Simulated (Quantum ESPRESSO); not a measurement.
# GaSb: pressure against volume, fitted and tested on a withheld row

The database entry behind the starting cell differs from later determinations by our own check (about 0.4 % long), so it need not match the best structure at ambient conditions.

System: GaSb, 1 Ga and 1 Sb in the cell, space group F-43m. From the study “GaSb (F-43m): how pressure shifts the optical phonon”.

Method: DFT LDA, scalar-relativistic, plane waves, GBRV ultrasoft pseudopotentials (Quantum ESPRESSO 7.5). Settings shared by all rows: cutoff 50 Ry, 8×8×8 k-mesh, fixed occupations, SCF threshold 1.00e-12 Ry.

Each row is one run; the cell is scaled evenly and the fractional positions agree within 0.0002.

Results; the value marked ? is withheld (times on 4 MPI ranks of Arm Neoverse V2, shared host):

| volume (Å³/atom) | pressure (GPa) | time |
| --- | --- | --- |
| 25.985 | 3.955 | 21 s |
| 26.814 | 1.767 | 27 s |
| 27.643 | -0.072 | 27 s |
| 28.473 | ? | 28 s |
| 29.302 | -2.918 | 28 s |

**Question.** Fit the rows given and predict the pressure at volume = 28.473 Å³/atom.

**Law.** The bulk modulus is B = −dP/d ln V, and it changes with volume, so the pressure is fitted as a parabola in u = ln(V/27.643). In symbols, P = c0 + c1 u + c2 u², with pressure in GPa.

**Fit.** Least squares on 4 rows gives c0 = -0.078113, c1 = -56.6882 and c2 = 136.937.

| volume (Å³/atom) | u | computed | fit | computed − fit |
| --- | --- | --- | --- | --- |
| 25.985 | -0.061853 | 3.955 | 3.9521 | 0.0029 |
| 26.814 | -0.030448 | 1.767 | 1.7749 | -0.0079 |
| 27.643 | 0 | -0.072 | -0.0781 | 0.0061 |
| 29.302 | 0.058283 | -2.918 | -2.9169 | -0.0011 |

At V = 27.643, where u = 0, the slope gives B = −dP/d ln V = 56.7 GPa. The fit crosses zero pressure at u = -0.00137, V = 27.61 Å³/atom.

**Prediction.** At volume = 28.473 Å³/atom, u = 0.029584, so the law predicts -1.6353 GPa. The computed value is -1.620 GPa, 0.0153 above the prediction (0.9 % of it). The row lies between fitted rows, so this is an interpolation.

[Hosts, paths, dates, database ids (printed as entryN), source tags and the programs' standing remarks are cut or masked in the printed files.]
